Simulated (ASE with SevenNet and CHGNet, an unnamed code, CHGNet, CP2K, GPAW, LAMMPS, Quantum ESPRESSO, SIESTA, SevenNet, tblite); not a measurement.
## Running glassy 53P2O5-24SrO-24Li2O (mol %) (83 atoms) with machine-learned potentials

Aim: run glassy 53P2O5-24SrO-24Li2O (mol %) (83 atoms) in machine-learned potentials and see how near its forces come to a plane-wave reference.

Main program and level: ASE with SevenNet and CHGNet; the method is named at each step.

## 1. The structure

The cell holds 83 atoms: 18 P, 4 Sr, 8 Li and 53 O. Its edges and angles: a = 10.375 Å, b = 10.375 Å, c = 10.375 Å, α = 90.0°, β = 90.0°, γ = 90.0°. 83 atoms (18 P, 4 Sr, 8 Li, 53 O) placed at random at 2.74 g/cm³, melted at 4000 K for 10 ps at fixed volume with the Morse and Coulomb pair potential with partial charges (Pedone, Malavasi, Menziani, Cormack and Segre, J. Phys. Chem. B 110, 11780 (2006)). Quenched from 4000 K to 300 K at 20 K/ps and fixed volume, held 10 ps at zero pressure, then minimised at fixed cell.

The yardstick, on the same geometry:

- method: Kohn-Sham DFT, PBE, SSSP efficiency 1.3.0 pseudopotentials, plane waves (Quantum ESPRESSO 7.5); sssp-pbe-1.3.0-efficiency, cutoffs 60/480 Ry, Γ point
- r.m.s. force component: 1.241 eV/Å
- longest force: 4.752 eV/Å
- pressure: 2.693 GPa
- gap (highest filled to lowest empty level): 2.265 eV
- time: 2.9 min on 4 MPI ranks of Arm Neoverse V1, shared host
- CPU time: 11 min

## 2. SevenNet l3i5 potential

Method: machine-learned interatomic potential SevenNet l3i5, trained on PBE(+U) plane-wave data.

run.py

```python
import numpy as np
from ase.io import read
import mlip  # loads the published weights by name

atoms = read("structure.xyz")
atoms.calc = mlip.calc("7net-l3i5")
energy = atoms.get_potential_energy()
forces = atoms.get_forces()
print(f"energy {energy:.6f} eV")
print("forces (eV/A)")
for i, (a, f) in enumerate(zip(atoms, forces)):
    print(f"{i:4d} {a.symbol:2s} {f[0]:10.5f} {f[1]:10.5f} {f[2]:10.5f}")
stress = -atoms.get_stress(voigt=False) * 160.21766
print("stress (GPa, compression positive)")
for row in stress:
    print(" ".join(f"{x:10.4f}" for x in row))
```

structure.xyz

```xyz
83
Lattice="10.37499 0.00000 0.00000 0.00000 10.37499 0.00000 0.00000 0.00000 10.37499" Properties=species:S:1:pos:R:3 pbc="T T T"
P 7.11154 9.11474 0.64076
P 2.47568 3.37851 7.41086
P 3.40393 7.65218 3.27445
P 0.78549 9.29412 7.49303
P 4.62735 5.02450 6.35323
P 7.48203 0.97764 6.99171
P 5.62231 6.47306 1.43445
P 7.87586 2.49021 2.79658
P 1.90298 3.56288 2.57870
P 4.60079 0.56865 0.55579
P 3.07318 8.64486 9.44010
P 8.41017 8.09073 4.93694
P 9.77812 0.23738 3.78656
P 9.61606 5.57469 8.70389
P 0.90522 8.80266 1.75213
P 10.32239 1.87082 7.62178
P 5.17349 7.90325 7.32941
P 8.23048 8.33879 8.11542
Sr 9.29858 5.53547 2.22855
Sr 6.82446 3.64702 9.60745
Sr 0.85770 5.93066 5.36667
Sr 3.54399 0.80780 4.62828
Li 2.02873 5.60415 0.07107
Li 6.91317 5.07866 4.11285
Li 5.73716 9.59147 4.75237
Li 10.00315 3.14383 0.37651
Li 4.87573 2.31165 8.29231
Li 0.84618 1.21709 0.35929
Li 4.92065 3.28047 3.55800
Li 3.81634 3.99001 0.04440
O 9.85863 8.85433 8.17528
O 10.36856 7.67770 1.40944
O 7.81683 8.91699 9.67281
O 10.22061 1.98328 9.12138
O 5.21364 4.66771 5.03135
O 2.68142 7.51035 10.31606
O 6.40635 2.16682 2.76462
O 0.24070 9.80229 2.76193
O 2.97409 6.64217 4.28674
O 5.30318 4.31413 7.50516
O 2.57860 3.81385 8.83534
O 3.94779 0.51833 1.88493
O 6.65877 5.80398 2.28457
O 6.95622 8.03470 4.60867
O 0.47818 5.91831 7.90356
O 0.90947 4.41414 3.35102
O 6.87395 0.93167 5.63746
O 6.66396 1.60397 8.07371
O 8.80391 1.28567 3.21220
O 5.29176 5.57355 0.28189
O 8.00213 9.41862 1.77485
O 3.79538 9.88571 10.04092
O 4.66345 1.90941 10.27083
O 3.28161 2.14192 7.09639
O 9.23291 7.03580 4.26910
O 1.00689 8.63842 6.17800
[... 23 atom lines left out ...]
O 6.28704 7.80376 0.89339
O 5.99726 10.20671 0.53327
O 8.15920 3.61828 3.75813
O 4.79906 6.54849 6.67994
```

Launch:

```
$ OMP_NUM_THREADS=1 python run.py > output.txt
```

The program printed:

```text
energy -560.244385 eV
forces (eV/A)
   0 P     1.18210   -0.21391    1.91798
   1 P     2.60904   -1.93785    3.28226
   2 P     0.05920    0.62820    2.41840
   3 P    -2.45165   -1.70598   -2.10539
   4 P     3.07874   -2.79715    1.68900
   5 P    -1.70523   -2.27177    0.32857
   6 P     1.58614   -0.52752    0.01097
   7 P    -1.66598    1.97341   -0.35493
   8 P    -0.30604   -0.18394   -1.01724
   9 P    -0.95813   -0.26579    2.52211
  10 P     0.26150   -1.77983    2.23672
  11 P    -2.26553   -0.47839    0.21711
  12 P     1.73482    0.83782    2.21828
  13 P     1.25038   -1.35052   -1.79729
  14 P    -0.97015   -0.63881   -3.00181
  15 P    -1.02080   -1.39051    3.74640
  16 P     0.82461    3.20567   -0.28222
  17 P     0.34081    0.57335   -2.05367
  18 Sr    0.12184    0.13468   -0.32478
  19 Sr    1.15412    0.31757   -0.26392
  20 Sr    0.13943    0.43261    0.29484
  21 Sr   -1.32437    0.23704   -0.45351
  22 Li   -0.56177    0.23322   -0.01621
  23 Li   -0.16149    0.03860    0.08149
[...]
75 O    -1.95397    0.81676   -2.60848
  76 O     0.36310   -0.92458    0.52415
  77 O    -0.29905   -0.06765   -1.22477
  78 O     1.12297    1.18660   -1.81707
  79 O    -0.80428   -0.20476   -0.81233
  80 O     0.34921    0.81739   -0.90173
  81 O     0.62437    1.28334    0.98821
  82 O    -0.85809    0.70936   -0.61984
stress (GPa, compression positive)
    2.2512    -0.0644     0.1997
   -0.0644     0.6882     0.3209
    0.1997     0.3209     1.7799
```

Banners, paths, timers and routine set-up lines are dropped from the logs unmarked, and long logs keep their key lines alone; longer cuts are marked.

Numbers from this run, and their distance from the reference:

| Quantity | Value |
| --- | --- |
| r.m.s. force component | 1.162 eV/Å |
| r.m.s. difference of force components | 152.9 meV/Å |
| longest difference of force vectors | 529.3 meV/Å |
| force difference over r.m.s. force | 12.32 % |
| slope of forces against the reference's | 0.9308 |
| correlation of force components | 0.9941 |
| pressure | 1.573 GPa |
| pressure difference | -1.12 GPa |

Length of the force difference by element (eV/Å):

```
element  atoms  mean  most
     Li      8  0.11  0.20
      O     53  0.29  0.53
      P     18  0.14  0.22
     Sr      4  0.13  0.18
```

The surroundings of O72, picked at random, nearest first, numbered as they follow in the input and with coordinates relative to it.

```
atom      x      y      z  distance (Å)  bonds     Fx     Fy  Fz (eV/Å)
 O72   0.00   0.00   0.00          0.00      3   0.26   0.06       2.41
 P14  -0.32   0.45  -1.41          1.51      4   1.25  -1.35      -1.80
Li26   0.07  -1.98   0.64          2.08      4   0.05   0.35       0.00
 O65  -1.09  -0.67  -2.06          2.43      2  -1.70  -0.90      -0.25
 O45   0.92   0.80  -2.21          2.52      2   1.02   0.42      -0.69
Li23   2.47   0.48   0.33          2.54      2  -0.56   0.23      -0.02
 O57  -1.24   1.71  -1.42          2.55      2  -2.25   2.52       0.47
Sr19  -0.63   0.41   2.49          2.60      7   0.12   0.13      -0.32
 O32   0.44   2.56   1.67          3.08      2  -0.15  -0.87       0.69
```

Atoms are counted from 1 here, from 0 in the log.

Forces lie 12 % from the reference's.

## 3. CHGNet r2SCAN potential

Method: machine-learned interatomic potential CHGNet r2SCAN, trained on r2SCAN plane-wave data.

run.py, as its differences from that of step 2:

```diff
@@ -5,3 +5,3 @@
 atoms = read("structure.xyz")
-atoms.calc = mlip.calc("7net-l3i5")
+atoms.calc = mlip.calc("chgnet-r2scan")
 energy = atoms.get_potential_energy()
```

structure.xyz is that of step 2.

The program printed:

```text
CHGNet vr2scan initialized with 412,525 parameters
CHGNet will run on cpu
energy -760.714783 eV
forces (eV/A)
   0 P     1.10428   -0.11416    1.89903
   1 P     2.85549   -1.86558    3.22005
   2 P    -0.00120    0.39184    2.37806
   3 P    -1.73623   -1.14619   -2.25111
   4 P     2.86748   -2.39189    0.88056
   5 P    -1.35243   -2.40307    0.24226
   6 P     1.35354   -0.84334   -0.25577
   7 P    -1.52366    1.75641   -0.47136
   8 P    -0.17157   -0.09445   -0.44271
   9 P    -1.09590   -0.09524    2.09493
  10 P     0.38547   -1.76623    2.12158
  11 P    -1.74801   -0.44196    0.27506
  12 P     1.64886    0.80052    2.57678
  13 P     0.96783   -0.99301   -1.55480
  14 P    -0.66633   -0.83485   -2.68131
  15 P    -0.77759   -1.82132    3.33186
  16 P     0.61339    2.50748   -0.15902
  17 P     0.04664    0.85028   -2.29106
  18 Sr    0.07181    0.11563   -0.21951
  19 Sr    0.79659    0.21124   -0.14351
  20 Sr    0.08514    0.37158    0.13006
  21 Sr   -0.85324    0.12097   -0.27523
  22 Li   -0.30309    0.08898    0.01674
  23 Li   -0.13372   -0.01252   -0.05216
[...]
75 O    -1.87046    0.68673   -2.10141
  76 O     0.26635   -0.52259    0.50960
  77 O    -0.16585   -0.62277   -0.64071
  78 O     0.73158    0.73728   -1.35586
  79 O    -0.45597    0.02506   -0.46643
  80 O     0.31758    0.27507   -0.61549
  81 O     0.28872    0.59458    0.43749
  82 O    -0.64303    0.60760   -0.34353
stress (GPa, compression positive)
   -1.6273     0.0298     0.1498
    0.0298    -3.1488     0.0929
    0.1498     0.0929    -2.6966
```

Against the reference:

- r.m.s. force component: 0.9621 eV/Å
- r.m.s. difference of force components: 517.4 meV/Å
- longest difference of force vectors: 1585 meV/Å
- force difference over r.m.s. force: 41.67 %
- slope of forces against the reference's: 0.7135
- correlation of force components: 0.9206
- pressure: -2.491 GPa
- pressure difference: -5.184 GPa

Against the first run (12 %), the force difference from the reference is 42 %; this potential was trained at another functional than the reference's, which explains only part of so large a difference.

## 4. CHGNet 0.3.0 potential

Method: machine-learned interatomic potential CHGNet 0.3.0, trained on PBE(+U) plane-wave data.

run.py, as its differences from that of step 3:

```diff
@@ -5,3 +5,3 @@
 atoms = read("structure.xyz")
-atoms.calc = mlip.calc("chgnet-r2scan")
+atoms.calc = mlip.calc("chgnet-0.3.0")
 energy = atoms.get_potential_energy()
```

structure.xyz is that of step 3.

The program printed:

```text
CHGNet v0.3.0 initialized with 412,525 parameters
CHGNet will run on cpu
energy -599.453918 eV
forces (eV/A)
   0 P     1.11647   -0.04718    1.91288
   1 P     3.16540   -2.25463    3.64041
   2 P     0.02726    0.41488    2.54500
   3 P    -2.01118   -1.49976   -2.38124
   4 P     3.34887   -2.75813    1.58189
   5 P    -1.63852   -2.82310    0.45535
   6 P     1.49992   -0.80242   -0.20148
   7 P    -1.72532    1.79708   -0.49436
   8 P    -0.29620   -0.15877   -0.59887
   9 P    -1.08959   -0.37682    2.43620
  10 P     0.36773   -1.84852    2.23670
  11 P    -2.15297   -0.46826    0.44984
  12 P     1.84357    0.85452    2.70073
  13 P     1.04252   -1.08283   -1.92363
  14 P    -0.70546   -0.69546   -3.00985
  15 P    -0.79990   -1.86792    4.05096
  16 P     0.89243    2.93713   -0.21261
  17 P     0.06023    0.85303   -2.09923
  18 Sr    0.11309    0.15990   -0.29009
  19 Sr    0.97750    0.27185   -0.23114
  20 Sr    0.07584    0.43928    0.21504
  21 Sr   -1.04014    0.16514   -0.29436
  22 Li   -0.44533    0.17264   -0.03844
  23 Li   -0.13524    0.07517    0.02384
[...]
75 O    -2.15905    1.05579   -2.86038
  76 O     0.38227   -0.73227    0.55398
  77 O    -0.43532    0.00001   -1.35407
  78 O     1.09363    1.13856   -1.76843
  79 O    -0.73345   -0.10909   -0.67704
  80 O     0.35870    0.57373   -0.84032
  81 O     0.58732    1.20235    1.02111
  82 O    -0.85083    0.81494   -0.60097
stress (GPa, compression positive)
    3.2890     0.2077     0.1295
    0.2077     1.6068     0.1881
    0.1295     0.1881     2.3789
```

Against the reference:

```yaml
r_m_s_force_component: 1.175 eV/Å
r_m_s_difference_of_force_components: 219.8 meV/Å
longest_difference_of_force_vectors: 820.6 meV/Å
force_difference_over_r_m_s_force: 17.7 %
slope_of_forces_against_the_reference_s: 0.9324
correlation_of_force_components: 0.9849
pressure: 2.425 GPa
pressure_difference: -0.2684 GPa
```

Against the first run (12 %), the force difference from the reference is 18 %.

## 5. Side by side

Differences are against the plane-wave reference, forces as r.m.s. over components; share is that over the reference's r.m.s. force, slope the least-squares factor from reference forces to these. Total energies of different programs have different zeros and aren't compared.

```
                    run  Δ force, r.m.s. (meV/Å)  share (%)  slope  Δ pressure (GPa)  cores  CPU time  memory (GiB)
              reference                        -          -      -                 -      4    11 min           3.4
SevenNet l3i5 potential                      153       12.3  0.931             -1.12      1         -             -
CHGNet r2SCAN potential                      517       41.7  0.714             -5.18      1         -             -
 CHGNet 0.3.0 potential                      220       17.7  0.932            -0.268      1         -             -
```

CPU time is summed over cores on a shared host, where runs went side by side, so it is rough. Memory under MPI is the largest rank's times the ranks.

## 6. Results

| Quantity | Value |
| --- | --- |
| nearest in forces | SevenNet l3i5 potential, 12 % |

Machine-learned potentials differ by 12 % (SevenNet l3i5 potential) to 42 % (CHGNet r2SCAN potential); they were trained on other programs' data, some at another functional. The reference's pressure holds the uncorrected Pulay stress of its 60 Ry basis, so small pressure differences, and their order, may be the reference's own error. In our tests on small cells the SSSP efficiency potentials stood apart from two norm-conserving sets, for C–F bonds most and for P–O bonds less, so differences between them and other runs here needn't be the other run's error. Machine-learned potentials mimic data converged in k, so the reference's own k-point error enters their differences. The quench rate of 20 K/ps is many orders above laboratory rates, so the cell is likely richer in defects and strain than a real sample. The network of bonds at the start is that of the classical potential that made the cell, and needn't be the one that DFT or experiment would give. The reference's pressure of 2.7 GPa belongs to a cell and atoms that aren't relaxed at this level. The electronic-structure runs sample only Γ, in a cell whose shortest periodic width is 10 Å.

[Also dropped from logs without a mark: logging warnings of Python, and SIESTA's first energy breakdown and zero terms.]

[Logs are printed without paths, hosts, clocks, repeated set-up lines and the standing remarks that a program may print on its own settings, such as how far it seeks lower states.]

[Hosts, paths, dates, database ids (printed as entryN), source tags and the programs' standing remarks are cut or masked in the printed files.]
